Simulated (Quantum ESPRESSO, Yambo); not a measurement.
# Excitons of PbSe (Clausthalite): kernels and approximations, part 2 of 4

Aim: the absorption spectrum of PbSe (Clausthalite) with electron-hole interaction, and what each part of the kernel does.

Quantum ESPRESSO 7.5 and Yambo 5.3.0; PBE and many-body steps on it, plane waves. Known limits of the many-body steps: not at the basis limit; model gap, bands may invert with spin-orbit coupling; mesh may overstate the screening; no spin-orbit coupling; coarse k mesh; bindings not settled in the k mesh.

So far. Step 4 (Screening and self-energy, 4×4×4 mesh, 107 bands …): The gap on the mesh goes from 0.30 eV to 0.32 eV, a correction of +0.02 eV. Step 5 (Empty states on the mesh, 4×4×4 mesh, 36 bands): On this mesh the gap is 0.298 eV.

### Step 7. Excitons

Optical absorption needs the electron-hole interaction, solved here in a basis of vertical transitions on the mesh.

This step: Bethe-Salpeter equation on PBE with a scissors shift, plane waves, norm-conserving pseudopotentials.

Contents of bse3.in:

```
optics
bss
bse
em1s
dipoles
rim_cut
RandQpts= 1000000
RandGvec= 1 RL
Chimod= "HARTREE"
BSKmod= "SEX"
BSEmod= "resonant"
BSSmod= "d"
BSENGexx= 20 Ry
BSENGBlk= 4 Ry
% BSEQptR
 1 | 1 |
%
% BSEBands
 21 | 27 |
%
% BEnRange
 0 | 3 | eV
%
% BDmRange
 0.1 | 0.1 | eV
%
BEnSteps= 61
% BLongDir
 1 | 0 | 0 |
%
% BndsRnXs
 14 | 36 |
%
NGsBlkXs= 4 Ry
% LongDrXs
 1 | 1 | 1 |
%
% KfnQP_E
 0.024 | 1.0 | 1.0 |
%
WRbsWF
FFTGvecs= 47 Ry
```

On the command line:

```
> OMP_NUM_THREADS=1 mpirun -n 4 yambo -F bse3.in -J bse3 -C bse3 > bse3.log
```

Output:

```text
 Yambo, version 5.3.0

 [02] CORE Variables Setup
 =========================

  [... cell, symmetries and grids as in the set-up ...]

  [02.05] Energies & Occupations
  ==============================

  [X] === General ===
  [X] Electronic Temperature                        :  0.000000  0.000000 [eV K]
  [X] Bosonic    Temperature                        :  0.000000  0.000000 [eV K]
  [X] Finite Temperature mode                       : no
  [X] El. density                                   :  0.80221E+24 [cm-3]
  [X] Fermi Level                                   :  10.89615 [eV]

  [X] === Gaps and Widths ===
  [X] Conduction Band Min                           :  0.297511 [eV]
  [X] Valence Band Max                              :  0.000000 [eV]
  [X] Filled Bands                                  :  23
  [X] Empty Bands                                   :   24   36
  [X] Direct Gap                                    :  0.297511 [eV]
  [X] Direct Gap localized at k                     :  3
  [X] Indirect Gap                                  :  0.297511 [eV]
  [X] Indirect Gap between kpts                     :  3  3
  [X] Last valence band width                       :  3.231584 [eV]
  [X] 1st conduction band width                     :  4.417137 [eV]

 [03] Transferred momenta grid and indexing
 ==========================================

 [BZ sampling] Q-grid is User defined and/or read from the database

 IBZ Q-points                                      :   8
 BZ  Q-points                                      :   64

 K/Q-points units:
 rlu = crystal or reduced units; cc = cartesian coordinates; iku = interal k-units

 Q [1]          [rlu]:  0.000000  0.000000  0.000000
 Q [2]          [rlu]: -0.51579E-17 -0.51579E-17  0.25000
 Q [3]          [rlu]:  0.10316E-16  0.10316E-16 -0.50000
 Q [4]          [rlu]:  0.93036E-17  0.25000      0.25000
 Q [5]          [rlu]:  0.22598E-16  0.25000      0.50000
 Q [6]          [rlu]:  0.10316E-16  0.25000     -0.25000
 Q [7]          [rlu]: -0.18607E-16 -0.50000     -0.50000
 Q [8]          [rlu]:  0.250000 -0.500000 -0.250000

  [03.01] X + BSE indexes
  =======================

   [03.01.01] Sigma indexes
   ========================

 [04] Coloumb potential Random Integration (RIM)
 ===============================================

  [04.01] RIM initialization
  ==========================

  * Diagonal components only detected *

  8 x (sBL volume)        :  0.080128 [a.u.]
  sBZ random points       :  1000000
  Points outside the sBZ  :   7987327
  RL volume               :  0.641021 [a.u.]
  Integrated volume       :  0.642038 [a.u.]

  [04.02] RIM integrals
  =====================

  Gamma point sphere radius             :  0.078201 [a.u.]
  Points outside the sphere             :   799513
  [Int_sBZ(q=0) 1/q^2]*(Vol_sBZ)^(-1/3) =:  7.764325
                                 should be <:  7.795600

  Summary of Coulomb integrals for non-metallic bands |Q|[au] RIM/Bare

  Q [1] 0.100000E-4 0.995988 * Q [2] 0.235200 1.066323
  Q [4] 0.271586 1.065367 * Q [6] 0.384081 1.027419
  Q [5] 0.450374 1.020609 * Q [3] 0.470401 1.018019
  Q [7] 0.543172 1.014680 * Q [8] 0.607285 1.011727

 [WARNING] [BS] User bands 21-27 break level degeneracy

 [05] External/Internal QP corrections
 =====================================

 [QP_apply] Action to be applied: USER defined scissor

  [05.01]  QP corrections report
  ==============================

  [K+QP] === General ===
  [K+QP] Electronic Temperature                     :  0.000000  0.000000 [eV K]
  [K+QP] Bosonic    Temperature                     :  0.000000  0.000000 [eV K]
  [K+QP] Finite Temperature mode                    : no
  [K+QP] El. density                                :  0.80221E+24 [cm-3]
  [K+QP] Fermi Level                                :  0.000000 [eV]

  [K+QP] === Gaps and Widths ===
  [K+QP] Conduction Band Min                        :  0.321511 [eV]
  [K+QP] Valence Band Max                           :  0.000000 [eV]
[...]
[K+QP] Direct Gap                                 :  0.321511 [eV]
  [K+QP] Direct Gap localized at k                  :  3
  [K+QP] Indirect Gap                               :  0.321511 [eV]
  [K+QP] Indirect Gap between kpts                  :  3  3
  [K+QP] Last valence band width                    :  3.231584 [eV]
  [K+QP] 1st conduction band width                  :  4.417137 [eV]

  [coarse-grid] Minimum Bare Gap        [ev]:  0.297511
  [coarse-grid] Minimum Gap Correction  [ev]:  0.024000

  Eqp @ K [1]
  -207.6005 -147.0788 -147.0788 -147.0788 -139.7441  -81.4321  -81.4321  -81.4321
  -47.24929 -47.24929 -47.24735 -47.24735 -47.24735 -16.84039 -16.84039 -16.84039
  -16.83649 -16.83649 -13.59457  -6.30763  -1.87707  -1.87707  -1.87707   4.73865
   4.738647  4.738647  6.555481  6.555484  6.555492  8.214690  8.400259  9.044890
    9.04489  20.04645  20.04646  20.04647
  Eqp @ K [2]
  -207.6005 -147.0788 -147.0788 -147.0788 -139.7441  -81.4321  -81.4321  -81.4321
  -47.24927 -47.24927 -47.24734 -47.24732 -47.24732 -16.84949 -16.84949 -16.83861
[...]
12.34501  16.00385  16.03691  16.03691
  Eqp @ K [3]
[...]
16.13972  16.13972  17.63836  18.14254
  Eqp @ K [4]
[...]
15.12375  16.28507  16.28507  16.32778
  Eqp @ K [5]
[...]
14.34728  15.48014  16.66377  17.29331
  [... 2 further k-points ...]
  Eqp @ K [8]
[...]
-47.24930 -47.24924 -47.24731 -47.24731 -47.24724 -16.92796 -16.83700 -16.82803
  -16.82803 -16.79581 -12.13227  -8.01660  -4.22565  -4.22564  -0.79457   1.91782
    4.97895   4.97895   7.76124   7.76125  11.85272  12.72021  12.74734  13.63398
   13.63398  15.95376  16.55457  17.60478

 [06] Dipoles
 ============

  [06.01] Setup: observables and procedures
  =========================================

  [WARNING] [r,Vnl^pseudo] included in position and velocity dipoles.

  [WARNING] In case H contains other non local terms, these are neglected

 [07] Static Dielectric Matrix
 =============================

 [WR./bse3//ndb.em1s]------------------------------------------------------------
  Brillouin Zone Q/K grids (IBZ/BZ)                :    8   64    8   64
  RL vectors                                       :  2109 [WF]
  Coulomb cutoff potential                         : none
  Electronic Temperature                           :  0.000000 [K]
  Bosonic    Temperature                           :  0.000000 [K]
  Static diel. fun.  energies                      : Perdew, Burke & Ernzerhof(X)+Perdew, Burke & Ernzerhof(C)
  wavefunctions                                    : Perdew, Burke & Ernzerhof(X)+Perdew, Burke & Ernzerhof(C)
  Global Gauge                                     : length
  X matrix size                                    :   65
  X band range                                     :   14   36
  X e/h energy range                               : -1.000000 -1.000000 [eV]
  X Time ordering                                  : T
  X Hxc Kernel                                     : HARTREE
  X Drude frequency                                :  0.000000  0.000000
  X poles                                          :  100.0000 [o/o]
  RL vectors in the sum                            :  2109
  [r,Vnl] included                                 : yes
  Field direction                                  :  0.577350E-5  0.577350E-5  0.577350E-5
  BZ energy Double Grid                            : no
  BZ energy DbGd points                            : 0
  BZ Q point size factor                           : -1.000000
  X Optical Averaged directions                    : none

 [08] Bethe Salpeter Equation driver
 ===================================

  [08.01] Bethe Salpeter Equation @q1
  ===================================

   [08.01.01] Transition pre-analysis @q1
   ======================================

   [08.01.02] Transition Groups build-up @q1
   =========================================

   [BSK] Transition groups (total):  16
   [BSK] Size (resonant):   768
   [BSK]         (total):   768
   [BSK] N. of matrices :  1

   [08.01.03] Loading Dipoles @q1
   ==============================

   [08.01.04] Independent Particles properties @q1
   ===============================================

   ==========================================================

   [BSE] Exchange components :   609
   [BSE] Correlation components :   65  283

    [08.01.05.01] Screened interaction header I/O
    =============================================

    [08.01.05.02] Main kernel loop
    ==============================

    [08.01.05.03] Wave-Function Phases
    ==================================

    [BSE] WF phases found       :  30.91518 [o/o]

   [08.01.06] BSE solver(s) @q1
   ============================

   [08.01.07] Diago Solver @q1
   ===========================

 [11] Game Over & Game summary
```

Hardware: 4 MPI ranks of Arm Neoverse V1, shared host.

Numbers from this step:

| Item | Value |
| --- | --- |
| transitions in the window | 768 |
| direct gap of the transition levels | 0.3215 eV |
| lowest state | 0.3211 eV |
| first strong exciton (over a fiftieth of the strongest listed) | 0.3247 eV |
| binding of the lowest state below the direct gap | 4.47e-4 eV |
| Coulomb term of one mesh cell | 0.03224 eV |

The binding is 0.014 times the screened Coulomb term of one mesh cell (0.03 eV), so it is not shown settled.

The lowest state lies at 0.321 eV, 0.000 eV under the direct gap.

Lines within 3 meV are set at the lowest of them, and the highest group, which the list may cut short, is left out. Exciton lines, with heights relative to the strongest:

```
position (eV)  lines merged  strength, relative
        0.321             1                 0.0
        0.325             3                 100
        1.696             3                  55
        1.713             3                 0.0
        1.724             2                 0.0
        1.758             3                  30
        1.780             3                 0.0
        1.786             2                 0.0
```

Field along x; broadening 0.1 eV; transition window only. Limits: finite bands, cutoff and mesh; mesh may overstate the screening; no spin-orbit coupling; exciton not shown settled in the k mesh. The ε₂ by photon energy; read off at these points:

```
photon energy (eV)   BSE  no electron-hole interaction
              0.00  13.5                          13.0
              0.15  37.4                          36.5
              0.30   141                           136
              0.45  58.9                          54.2
              0.55  25.7                          23.7
              0.70  11.4                          10.5
              0.85  7.21                          6.53
              1.00  6.02                          5.27
              1.15  6.47                          5.38
              1.30  9.09                          7.05
              1.45  17.8                          12.5
              1.55  36.4                          23.3
              1.70   117                          83.8
              1.85  51.2                          59.4
              2.00  20.1                          20.3
              2.15  22.9                          20.4
              2.30  13.2                          12.2
              2.45  12.9                          10.5
              2.55  21.7                          15.4
              2.70  50.1                          42.0
              2.85  32.9                          33.4
              2.95  45.3                          55.0
              3.00  38.5                          61.3
```

The program warns that the window of bands cuts a degenerate level, which breaks the symmetry of states and spectrum.

### Step 8. Triplet (no exchange term)

bse4.in, as its differences from bse3.in of step 7:

```diff
@@ -12,3 +12,3 @@
 BSSmod= "d"
-BSENGexx= 20 Ry
+BSENGexx= 1 RL
 BSENGBlk= 4 Ry
```

On the command line:

```
> OMP_NUM_THREADS=1 mpirun -n 4 yambo -F bse4.in -J bse4,bse3_W -C bse4 > bse4.log
```

Output:

```text
 Yambo, version 5.3.0

 [02] CORE Variables Setup
 =========================

  [... cell, symmetries and grids as in the set-up ...]

  [02.05] Energies & Occupations
  ==============================

  [X] === General ===
  [X] Electronic Temperature                        :  0.000000  0.000000 [eV K]
  [X] Bosonic    Temperature                        :  0.000000  0.000000 [eV K]
  [X] Finite Temperature mode                       : no
  [X] El. density                                   :  0.80221E+24 [cm-3]
  [X] Fermi Level                                   :  10.89615 [eV]

  [X] === Gaps and Widths ===
  [X] Conduction Band Min                           :  0.297511 [eV]
  [X] Valence Band Max                              :  0.000000 [eV]
  [X] Filled Bands                                  :  23
  [X] Empty Bands                                   :   24   36
  [X] Direct Gap                                    :  0.297511 [eV]
  [X] Direct Gap localized at k                     :  3
  [X] Indirect Gap                                  :  0.297511 [eV]
  [X] Indirect Gap between kpts                     :  3  3
  [X] Last valence band width                       :  3.231584 [eV]
  [X] 1st conduction band width                     :  4.417137 [eV]

 [03] Transferred momenta grid and indexing
 ==========================================

 IBZ Q-points                                      :   8
 BZ  Q-points                                      :   64

 K/Q-points units:
 rlu = crystal or reduced units; cc = cartesian coordinates; iku = interal k-units

 Q [1]          [rlu]:  0.000000  0.000000  0.000000
 Q [2]          [rlu]: -0.51579E-17 -0.51579E-17  0.25000
 Q [3]          [rlu]:  0.10316E-16  0.10316E-16 -0.50000
[...]
[K+QP] Empty Bands                                :   24   36
  [K+QP] Direct Gap                                 :  0.321511 [eV]
  [K+QP] Direct Gap localized at k                  :  3
  [K+QP] Indirect Gap                               :  0.321511 [eV]
  [K+QP] Indirect Gap between kpts                  :  3  3
  [K+QP] Last valence band width                    :  3.231584 [eV]
  [K+QP] 1st conduction band width                  :  4.417137 [eV]

  [coarse-grid] Minimum Bare Gap        [ev]:  0.297511
  [coarse-grid] Minimum Gap Correction  [ev]:  0.024000

  Eqp @ K [1]
  -207.6005 -147.0788 -147.0788 -147.0788 -139.7441  -81.4321  -81.4321  -81.4321
  -47.24929 -47.24929 -47.24735 -47.24735 -47.24735 -16.84039 -16.84039 -16.84039
  -16.83649 -16.83649 -13.59457  -6.30763  -1.87707  -1.87707  -1.87707   4.73865
[...]
9.04489  20.04645  20.04646  20.04647
  Eqp @ K [2]
[...]
12.34501  16.00385  16.03691  16.03691
  Eqp @ K [3]
[...]
16.13972  16.13972  17.63836  18.14254
  Eqp @ K [4]
[...]
15.12375  16.28507  16.28507  16.32778
  Eqp @ K [5]
[...]
14.34728  15.48014  16.66377  17.29331
  [... 2 further k-points ...]
  Eqp @ K [8]
[...]
-16.82803 -16.79581 -12.13227  -8.01660  -4.22565  -4.22564  -0.79457   1.91782
    4.97895   4.97895   7.76124   7.76125  11.85272  12.72021  12.74734  13.63398
   13.63398  15.95376  16.55457  17.60478

 [06] Dipoles
 ============

  [06.01] Setup: observables and procedures
  =========================================

  [WARNING] [r,Vnl^pseudo] included in position and velocity dipoles.

  [WARNING] In case H contains other non local terms, these are neglected

 [07] Static Dielectric Matrix
 =============================

    [08.01.05.02] Main kernel loop
    ==============================

    [08.01.05.03] Wave-Function Phases
    ==================================

    [BSE] WF phases found       :  30.91518 [o/o]

   [08.01.06] BSE solver(s) @q1
   ============================

   [08.01.07] Diago Solver @q1
   ===========================

 [11] Game Over & Game summary
```

Hardware: 4 MPI ranks.

The lowest triplet lies at 0.294 eV; without spin-orbit coupling triplets are dark, so no spectrum is read.

The program warns that the window of bands cuts a degenerate level, which breaks the symmetry of states and spectrum.

### Step 9. Empty states on the mesh, 6×6×6 mesh, 36 bands

This step: Quantum ESPRESSO 7.5; DFT, PBE, plane waves, norm-conserving pseudopotentials.

Contents of pw.in:

```
&control
  calculation = 'nscf'
  prefix = 'x'
  outdir = 'o'
  pseudo_dir = 'pseudo'
/
&system
  ibrav = 0
  nat = 2
  ntyp = 2
  ecutwfc = 104.0
  nbnd = 36
  force_symmorphic = .true.
/
&electrons
  conv_thr = 1e-9
  electron_maxstep = 80
  diago_full_acc = .true.
  diago_thr_init = 5e-6
/
ATOMIC_SPECIES
  Pb 207.2 Pb.upf
  Se 78.971 Se.upf
CELL_PARAMETERS angstrom
  -0.0000000000 3.0606500000 3.0606500000
  3.0606500000 -0.0000000000 3.0606500000
  3.0606500000 3.0606500000 -0.0000000000
ATOMIC_POSITIONS crystal
  Pb 0.0000000000 0.0000000000 0.0000000000
  Se 0.5000000000 0.5000000000 0.5000000000
K_POINTS automatic
  6 6 6 0 0 0
```

On the command line:

```
> OMP_NUM_THREADS=1 mpirun -n 4 pw.x -nk 4 -in pw.in > pw.out
```

Output:

```text
[banner, memory and clock lines left out]
Program PWSCF v.7.5 starts

     Atomic positions and unit cell read from directory:
     o/x.save/

     Message from routine setup:
     using ibrav=0 with symmetry is DISCOURAGED, use correct ibrav instead

     G-vector sticks info

     bravais-lattice index     =            0
     lattice parameter (alat)  =       8.1795  a.u.
     unit-cell volume          =     386.9614 (a.u.)^3
     number of atoms/cell      =            2
     number of atomic types    =            2
     number of electrons       =        46.00
[...]
21.4373  28.3538  28.6701  28.6701

          k = 0.2357 0.2357-0.2357 (  6952 PWs)   bands (ev):

  -196.7043-136.1826-136.1826-136.1826-128.8480 -70.5360 -70.5359 -70.5359
[...]
-5.9190  -5.9190  -1.9786   2.7264   9.2882   9.2882  10.2250  12.2436
    13.1815  13.1815  17.9992  19.4646  19.4646  22.7298  24.1897  24.1897
    24.7635  25.4379  25.4379  26.9041

          k =-0.3536-0.3536 0.3536 (  6934 PWs)   bands (ev):

     [... further k-points ...]

     highest occupied, lowest unoccupied level (ev):    10.8961   11.1937

     XML data file, pseudopotentials, collected wavefunctions
```

Run time: 5.8 s. Hardware: 4 MPI ranks; peak memory 0.32 GiB.

This step gave:

```yaml
gap: 0.2975 eV
k_of_the_valence_top: 0, 0, -0.5
k_of_the_conduction_bottom: 0, 0, -0.5
least_direct_gap: 0.2975 eV
k_points_computed: 16
lowest_point_of_the_top_converged_band_above_the_valence_top: 15.02 eV
```

On this mesh the gap is 0.298 eV.

### Step 10. Conversion and set-up

This step: Yambo 5.3.0; conversion and set-up on PBE, plane waves, norm-conserving pseudopotentials.

On the command line:

```
> (cd o/x.save; p2y > p2y.log; mv SAVE ../..); yambo > setup.log
```

Output:

```text
 Yambo, version 5.3.0

 [02] CORE Variables Setup
 =========================

  [02.01] Unit cells
  ==================

  Cell kind             :  FCC
  Atoms in the cell     :  Pb  Se
  number of Pb atoms    :  1
  number of Se atoms    :  1

  List of atomic masses
  Mass of Pb    :  207.2000
  Mass of Se    :  78.97100

  List of atomic coordinates    : [cc]
  Pb1       :  0.000000  0.000000  0.000000  order 1
  Se1       :  5.783790  5.783790  5.783790  order 2

  Alat factors          :  5.783790  5.783790  5.783790 [a.u.]
  Direct lattice volume :  386.9614 [a.u.]
[...]
Q [ 1]         [rlu]:  0.000000  0.000000  0.000000
 Q [ 2]         [rlu]:  0.89685E-17 -0.18787E-16  0.16667
 Q [ 3]         [rlu]:  0.17937E-16 -0.37574E-16  0.33333
[...]
Q [ 8]         [rlu]:  0.10316E-16  0.16667     -0.33333
 Q [ 9]         [rlu]:  0.98185E-17  0.16667     -0.16667
 Q [10]         [rlu]:  0.12405E-16  0.33333      0.33333
     [... 4 further rows ...]
 Q [15]         [rlu]:  0.166667  0.333333 -0.333333
 Q [16]         [rlu]:  0.166667 -0.500000 -0.333333

  [03.01] X indexes
  =================

   [03.01.01] Sigma indexes
   ========================

 [06] Game Over & Game summary
```

[end of part 2 of 4]

[Paths, hosts, dates, memory and timing lines, banners, echoed tables and standing remarks are left out of the program output.]

[Logs are printed without paths, hosts, clocks, repeated set-up lines and the standing remarks that a program may print on its own settings, such as how far it seeks lower states.]

[Runs of the session that timed out or met a known fault of the program may be left out.]

[Hosts, paths, dates, database ids (printed as entryN), source tags and the programs' standing remarks are cut or masked in the printed files.]
